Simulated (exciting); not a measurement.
**RbMgF3: the F K edge from the Bethe–Salpeter equation**

Aim: the F K absorption edge of RbMgF3 with the electron–hole interaction treated explicitly, and what each term of the kernel does.

Method: X-ray absorption, core-level Bethe-Salpeter equation, exchange and statically screened direct term, Tamm-Dancoff, all-electron LAPW+lo LDA, in exciting sodium.

Report form: the programs' logs are mostly left out.

## Step 1: The structure

The structure is cubic, space group Pm-3m (No. 221). The conventional cell has a = 4.057 Å, b = 4.057 Å, c = 4.057 Å, α = 90.00°, β = 90.00°, γ = 90.00°. Nearest to Rb lie 12 F at 2.87 Å. Mg has 6 F at 2.03 Å nearest. F has 2 Mg at 2.03 Å and 4 Rb at 2.87 Å nearest. Farther neighbours and most contacts between anions are not listed.

Structure file:

```xyz
5
Lattice="4.0569 0.0000 0.0000 0.0000 4.0569 0.0000 0.0000 0.0000 4.0569" Properties=species:S:1:pos:R:3 pbc="T T T"
Rb    0.0000    0.0000    0.0000
Mg    2.0285    2.0285    2.0285
F     2.0285    2.0285    0.0000
F     2.0285    0.0000    2.0285
F     0.0000    2.0285    2.0285
```

Differences between curves are given as r.m.s. difference over r.m.s. height.

## Step 2: The self-consistent potential

The species files are the program's own, with muffin-tin radii set in the input.

input.xml

```
<input>
  <title>RbMgF3</title>
  <structure speciespath="." autormt="false" epslat="1.0e-5">
    <crystal>
      <basevect>7.6664941643 0.0000000000 0.0000000000</basevect>
      <basevect>0.0000000000 7.6664941643 0.0000000000</basevect>
      <basevect>0.0000000000 0.0000000000 7.6664941643</basevect>
    </crystal>
    <species speciesfile="Rb.xml" rmt="2.371">
      <atom coord="0.0000000000 0.0000000000 0.0000000000"/>
    </species>
    <species speciesfile="Mg.xml" rmt="2.156">
      <atom coord="0.5000000000 0.5000000000 0.5000000000"/>
    </species>
    <species speciesfile="F.xml" rmt="1.563">
      <atom coord="0.5000000000 0.5000000000 0.0000000000"/>
      <atom coord="0.5000000000 0.0000000000 0.5000000000"/>
      <atom coord="0.0000000000 0.5000000000 0.5000000000"/>
    </species>
  </structure>
  <groundstate do="fromscratch" xctype="LDA_PW" ngridk="4 4 4" rgkmax="7" gmaxvr="14" nempty="8" swidth="0.001" maxscl="100" epsengy="1e-5"/>
</input>
```

Started as:

```console
OMP_NUM_THREADS=1 mpirun -n 2 exciting
```

Elapsed: 1.8 min, on 2 MPI ranks of Intel Xeon at 2.50GHz (Skylake/Cascade Lake), shared host.

The warnings file holds hints only, no warning.

The mesh shows a gap of 7.01 eV. Core levels (Dirac, from the valence top):

```tsv
atom	level	energy (eV)
Rb	2s1/2	-1994.1
Rb	2p1/2	-1809.3
Rb	2p3/2	-1748.6
Rb	3s1/2	-286.6
Rb	3p1/2	-220.3
Rb	3p3/2	-211.2
Rb	3d3/2	-94.8
Rb	3d5/2	-93.2
Mg	1s1/2	-1244.2
F	1s1/2	-646.6
```

## Step 3: A richer basis for the empty states

Each species file gets more local orbitals, built from u and its energy derivative at 0.15 Ha and u at 0.9 Ha.

input.xml is that of step 2.

SPECIES.xml, added lines

```
<lo l="L">  <!-- L = 0, 1, 2 -->
  <wf matchingOrder="0" trialEnergy="0.1500" searchE="false"/>
  <wf matchingOrder="1" trialEnergy="0.1500" searchE="false"/>
  <wf matchingOrder="0" trialEnergy="0.9000" searchE="false"/>
</lo>
```

Started as:

```console
OMP_NUM_THREADS=1 mpirun -n 2 exciting
```

Wall time 14 min (2 MPI ranks).

The run stopped without converging, so none of its numbers is a property of the system.

## Step 4: Screening, kernels and BSE for F atom 3

The absorber has 2 Mg at 2.03 Å (linear, site symmetry 4/mmm).

input.xml: that of step 3 with these lines changed.

```diff
@@ -20,3 +20,20 @@
   </structure>
-  <groundstate do="fromscratch" xctype="LDA_PW" ngridk="4 4 4" rgkmax="7" gmaxvr="14" nempty="8" swidth="0.001" maxscl="100" epsengy="1e-5"/>
+  <groundstate do="skip" xctype="LDA_PW" ngridk="4 4 4" rgkmax="7" gmaxvr="14" nempty="8" swidth="0.001" maxscl="100" epsengy="1e-5"/>
+  <xs xstype="BSE" ngridk="4 4 4" ngridq="4 4 4" vkloff="0.097 0.273 0.493" rgkmax="7" nempty="34" gqmax="3" lmaxapwwf="5" lmaxemat="2" broad="0.01654" tevout="true">
+    <energywindow intv="23.580 25.197" points="439"/>
+    <screening screentype="full" nempty="55"/>
+    <BSE xas="true" xasspecies="3" xasatom="1" xasedge="K" bsetype="singlet" nstlxas="1 30"/>
+    <qpointset>
+      <qpoint>0 0 0</qpoint>
+    </qpointset>
+    <plan>
+      <doonly task="xsgeneigvec"/>
+      <doonly task="writepmatxs"/>
+      <doonly task="scrgeneigvec"/>
+      <doonly task="scrwritepmat"/>
+      <doonly task="screen"/>
+      <doonly task="scrcoulint"/>
+      <doonly task="exccoulint"/>
+    </plan>
+  </xs>
 </input>
```

input.xml for the last start (plan only)

```
  <plan>
    <doonly task="bse"/>
  </plan>
```

Started as:

```console
OMP_NUM_THREADS=1 mpirun -n 2 exciting
OMP_NUM_THREADS=2 exciting
```

It took 61 min on 2 MPI ranks.

Wall time by task: xsgeneigvec 45 s, writepmatxs 27 s, scrgeneigvec 45 s, scrwritepmat 16 s, screen 9.1 min, scrcoulint 24 min, exccoulint 22 min, bse 2.6 min.

The F K spectrum of F atom 3 (energy from the Kohn–Sham onset, core level to the lowest empty state found on the meshes used, 653.65 eV; the ground-state mesh sets it, and the shifted mesh has its lowest transition 0.38 eV above it; Im ε scaled to the maximum of the singlet run; cut below the end of the band set):

```tsv
E (eV)	Im ε
-4.5	0.02
-4.0	0.03
-3.5	0.03
-3.0	0.04
-2.5	0.06
-2.0	0.09
-1.5	0.14
-1.0	0.30
-0.5	0.65
0.0	0.99
0.5	0.94
1.0	0.93
1.5	0.62
2.0	0.46
2.5	0.43
3.0	0.42
3.5	0.43
4.0	0.33
4.5	0.34
5.0	0.27
5.5	0.20
6.0	0.18
6.5	0.20
7.0	0.19
7.5	0.16
8.0	0.13
8.5	0.11
9.0	0.10
9.5	0.08
10.0	0.08
10.5	0.08
11.0	0.08
11.5	0.08
12.0	0.10
12.5	0.12
13.0	0.16
13.5	0.18
14.0	0.17
14.5	0.16
15.0	0.14
15.5	0.12
16.0	0.11
16.5	0.11
17.0	0.10
17.5	0.11
18.0	0.11
18.5	0.12
19.0	0.16
19.5	0.16
20.0	0.12
20.5	0.10
21.0	0.08
21.5	0.07
```

Maxima (height): 0.1 eV (1.00), 0.9 eV (0.94), 3.4 eV (0.44), 4.5 eV (0.34), 6.6 eV (0.20), 13.5 eV (0.18) and 19.2 eV (0.16).

The Hamiltonian has 3840 rows. The lowest groups of eigenvalues and the brightest ones, on the scale above (the program counts from the shifted mesh's onset, 0.38 eV higher). Core spinors bring spin-forbidden partners, so dark means forbidden by spin or by symmetry, and the shifted mesh splits states that symmetry would keep together:

```tsv
energy (eV)	states within 10 meV	relative strength
-1.732	2	dark
-0.623	2	0.68
-0.449	2	0.16
-0.172	3	0.46
-0.156	1	1.00
-0.029	1	dark
-0.018	1	0.82
0.102	2	0.72
0.377	1	0.61
1.013	2	1.00
1.028	2	0.63
```

## Step 5: Independent particles

input.xml: that of step 4 with these lines changed.

```diff
@@ -24,3 +24,3 @@
     <screening screentype="full" nempty="55"/>
-    <BSE xas="true" xasspecies="3" xasatom="1" xasedge="K" bsetype="singlet" nstlxas="1 30"/>
+    <BSE xas="true" xasspecies="3" xasatom="1" xasedge="K" bsetype="IP" nstlxas="1 30"/>
     <qpointset>
@@ -29,9 +29,3 @@
     <plan>
-      <doonly task="xsgeneigvec"/>
-      <doonly task="writepmatxs"/>
-      <doonly task="scrgeneigvec"/>
-      <doonly task="scrwritepmat"/>
-      <doonly task="screen"/>
-      <doonly task="scrcoulint"/>
-      <doonly task="exccoulint"/>
+      <doonly task="bse"/>
     </plan>
```

Started as:

```console
OMP_NUM_THREADS=2 exciting
```

Wall time 4.5 s (2 threads).

Maxima (height): 4.1 eV (0.34), 5.8 eV (0.59), 7.2 eV (0.42), 8.6 eV (0.42) and 16.5 eV (0.23). Against the singlet run the r.m.s. difference is 94 %. Moving the earlier curve by +5.3 eV leaves 43 %. The highest maximum lies at 5.8 eV (0.59), against 0.1 eV (1.00).

## Step 6: Exchange alone

input.xml: that of step 5 with these lines changed.

```diff
@@ -24,3 +24,3 @@
     <screening screentype="full" nempty="55"/>
-    <BSE xas="true" xasspecies="3" xasatom="1" xasedge="K" bsetype="IP" nstlxas="1 30"/>
+    <BSE xas="true" xasspecies="3" xasatom="1" xasedge="K" bsetype="RPA" nstlxas="1 30"/>
     <qpointset>
```

Started as:

```console
OMP_NUM_THREADS=2 exciting
```

Wall time 2.9 min (2 threads).

Maxima (height): 4.1 eV (0.33), 5.8 eV (0.58), 7.2 eV (0.42), 8.7 eV (0.42) and 16.5 eV (0.24). The spectrum differs from the independent-particle run by 2 % r.m.s.

## Step 7: A changed run

In this try the input is made faulty on purpose, to show what that does.

input.xml: that of step 6 with these lines changed.

```diff
@@ -23,4 +23,4 @@
     <energywindow intv="23.580 25.197" points="439"/>
-    <screening screentype="full" nempty="55"/>
-    <BSE xas="true" xasspecies="3" xasatom="1" xasedge="K" bsetype="RPA" nstlxas="1 30"/>
+    <screening screentype="full" nempty="3"/>
+    <BSE xas="true" xasspecies="3" xasatom="1" xasedge="K" bsetype="singlet" nstlxas="1 30"/>
     <qpointset>
@@ -29,3 +29,6 @@
     <plan>
-      <doonly task="bse"/>
+      <doonly task="scrgeneigvec"/>
+      <doonly task="scrwritepmat"/>
+      <doonly task="screen"/>
+      <doonly task="scrcoulint"/>
     </plan>
```

input.xml for the last start (plan only)

```
  <plan>
    <doonly task="bse"/>
  </plan>
```

Started as:

```console
OMP_NUM_THREADS=1 mpirun -n 2 exciting
OMP_NUM_THREADS=2 exciting
```

It took 30 min on 2 MPI ranks.

The input has a fault: far too few empty states in the screening. The spectrum differs from the singlet run by 112 % r.m.s. Moving the earlier curve by -2.0 eV leaves 41 %. The highest maximum lies at -1.4 eV (1.75), against 0.1 eV (1.00). The first bright state moves from -0.62 to -2.00 eV. Too few states underscreen, so the attraction is too strong.

```tsv
E (eV)	first run	this run
-5.0	0.02	0.05
-4.0	0.03	0.09
-3.0	0.04	0.26
-2.0	0.09	1.38
-1.0	0.30	1.09
0.0	0.99	0.45
1.0	0.93	0.25
2.0	0.46	0.26
3.0	0.42	0.25
4.0	0.33	0.19
5.0	0.27	0.11
6.0	0.18	0.13
7.0	0.19	0.10
8.0	0.13	0.08
9.0	0.10	0.06
10.0	0.08	0.06
11.0	0.08	0.07
12.0	0.10	0.13
13.0	0.16	0.15
14.0	0.17	0.12
15.0	0.14	0.09
16.0	0.11	0.09
17.0	0.10	0.09
18.0	0.11	0.10
19.0	0.16	0.11
20.0	0.12	0.06
21.0	0.08	0.05
```

## Step 8: Coarser mesh

Changed against the first singlet run: k mesh from 4×4×4 to 2×2×2.

input.xml: that of step 7 with these lines changed.

```diff
@@ -21,5 +21,5 @@
   <groundstate do="skip" xctype="LDA_PW" ngridk="4 4 4" rgkmax="7" gmaxvr="14" nempty="8" swidth="0.001" maxscl="100" epsengy="1e-5"/>
-  <xs xstype="BSE" ngridk="4 4 4" ngridq="4 4 4" vkloff="0.097 0.273 0.493" rgkmax="7" nempty="34" gqmax="3" lmaxapwwf="5" lmaxemat="2" broad="0.01654" tevout="true">
+  <xs xstype="BSE" ngridk="2 2 2" ngridq="2 2 2" vkloff="0.097 0.273 0.493" rgkmax="7" nempty="34" gqmax="3" lmaxapwwf="5" lmaxemat="2" broad="0.01654" tevout="true">
     <energywindow intv="23.580 25.197" points="439"/>
-    <screening screentype="full" nempty="3"/>
+    <screening screentype="full" nempty="55"/>
     <BSE xas="true" xasspecies="3" xasatom="1" xasedge="K" bsetype="singlet" nstlxas="1 30"/>
@@ -29,2 +29,4 @@
     <plan>
+      <doonly task="xsgeneigvec"/>
+      <doonly task="writepmatxs"/>
       <doonly task="scrgeneigvec"/>
@@ -33,2 +35,3 @@
       <doonly task="scrcoulint"/>
+      <doonly task="exccoulint"/>
     </plan>
```

input.xml for the last start (plan only)

```
  <plan>
    <doonly task="bse"/>
  </plan>
```

The job ended after 4.3 min (2 MPI ranks).

These settings are cheaper. Against the singlet run the r.m.s. difference is 17 %. The highest maximum lies at 0.6 eV (1.10), against 0.1 eV (1.00). The first bright state moves from -0.62 to -0.78 eV. The lowest bare transition of this run lies at 1.34 eV, against 0.38. A coarse mesh samples few band energies, and it inflates the long-range part of the attraction.

```tsv
E (eV)	first run	this run
-4.0	0.03	0.03
-3.0	0.04	0.04
-2.0	0.09	0.10
-1.0	0.30	0.40
0.0	0.99	0.73
1.0	0.93	0.87
2.0	0.46	0.42
3.0	0.42	0.51
4.0	0.33	0.46
5.0	0.27	0.25
6.0	0.18	0.18
7.0	0.19	0.18
8.0	0.13	0.15
9.0	0.10	0.12
10.0	0.08	0.07
11.0	0.08	0.06
12.0	0.10	0.13
13.0	0.16	0.13
14.0	0.17	0.18
15.0	0.14	0.12
16.0	0.11	0.10
17.0	0.10	0.12
18.0	0.11	0.17
19.0	0.16	0.18
20.0	0.12	0.14
21.0	0.08	0.07
```

## Step 9: From independent particles to the full kernel

```tsv
level	curve passes 0.15 (eV)	highest maximum (eV)	its height
IP	2.4	5.8	0.59
RPA	2.5	5.8	0.58
singlet	-1.4	0.1	1.00
```

```tsv
E (eV)	IP	RPA	singlet
-4.0	0.01	0.01	0.03
-3.0	0.01	0.01	0.04
-2.0	0.01	0.01	0.09
-1.0	0.01	0.01	0.30
0.0	0.02	0.02	0.99
1.0	0.05	0.05	0.93
2.0	0.10	0.10	0.46
3.0	0.25	0.24	0.42
4.0	0.34	0.33	0.33
5.0	0.40	0.39	0.27
6.0	0.57	0.57	0.18
7.0	0.42	0.41	0.19
8.0	0.39	0.39	0.13
9.0	0.41	0.41	0.10
10.0	0.37	0.37	0.08
11.0	0.20	0.20	0.08
12.0	0.17	0.17	0.10
13.0	0.14	0.14	0.16
14.0	0.12	0.12	0.17
15.0	0.16	0.16	0.14
16.0	0.23	0.23	0.11
17.0	0.21	0.21	0.10
18.0	0.16	0.16	0.11
19.0	0.14	0.15	0.16
20.0	0.14	0.14	0.12
21.0	0.22	0.22	0.08
```

## Step 10: Results

| Item | Value |
| --- | --- |
| absorber and edge | F K, atom 3 |
| surroundings | 2 Mg at 2.03 Å (linear, site symmetry 4/mmm) |
| first bright state | -0.62 eV from the Kohn–Sham onset, on this mesh |
| highest maximum | 0.1 eV |
| cost of the BSE run | 61 min on 2 MPI ranks of Intel Xeon at 2.50GHz (Skylake/Cascade Lake), shared host; the last task ran on as many threads |

Is a core exciton bound? Yes on this mesh: the first bright state (over 5 % of the brightest) lies at -0.62 eV from the Kohn–Sham onset and at -1.01 eV from the lowest bare transition of its own mesh; weaker or dark states reach down to -1.73 eV. Exchange alone changes the independent-particle spectrum by 1.6 % r.m.s. A mesh of 64 points doesn't converge binding energies, and fine structure above the first lines is partly noise of the mesh. Exchange and the short-range direct term aren't converged in the kernel cutoff. The zero comes from the unshifted 4×4×4 ground-state mesh; it is exact only where the band minimum lies on that mesh. The Kohn–Sham onset, 654 eV, is no photon energy: the scale needs a rigid shift. Bands and screening come from semilocal DFT, whose small gap overscreens. Vibrations and energy-dependent lifetimes are left out. The structure is a Materials Project entry, computed there, and may be a hypothetical form.

[Logs are printed without paths, hosts, clocks, repeated set-up lines and the standing remarks that a program may print on its own settings, such as how far it seeks lower states.]

[Hosts, paths, dates, database ids (printed as entryN), source tags and the programs' standing remarks are cut or masked in the printed files.]
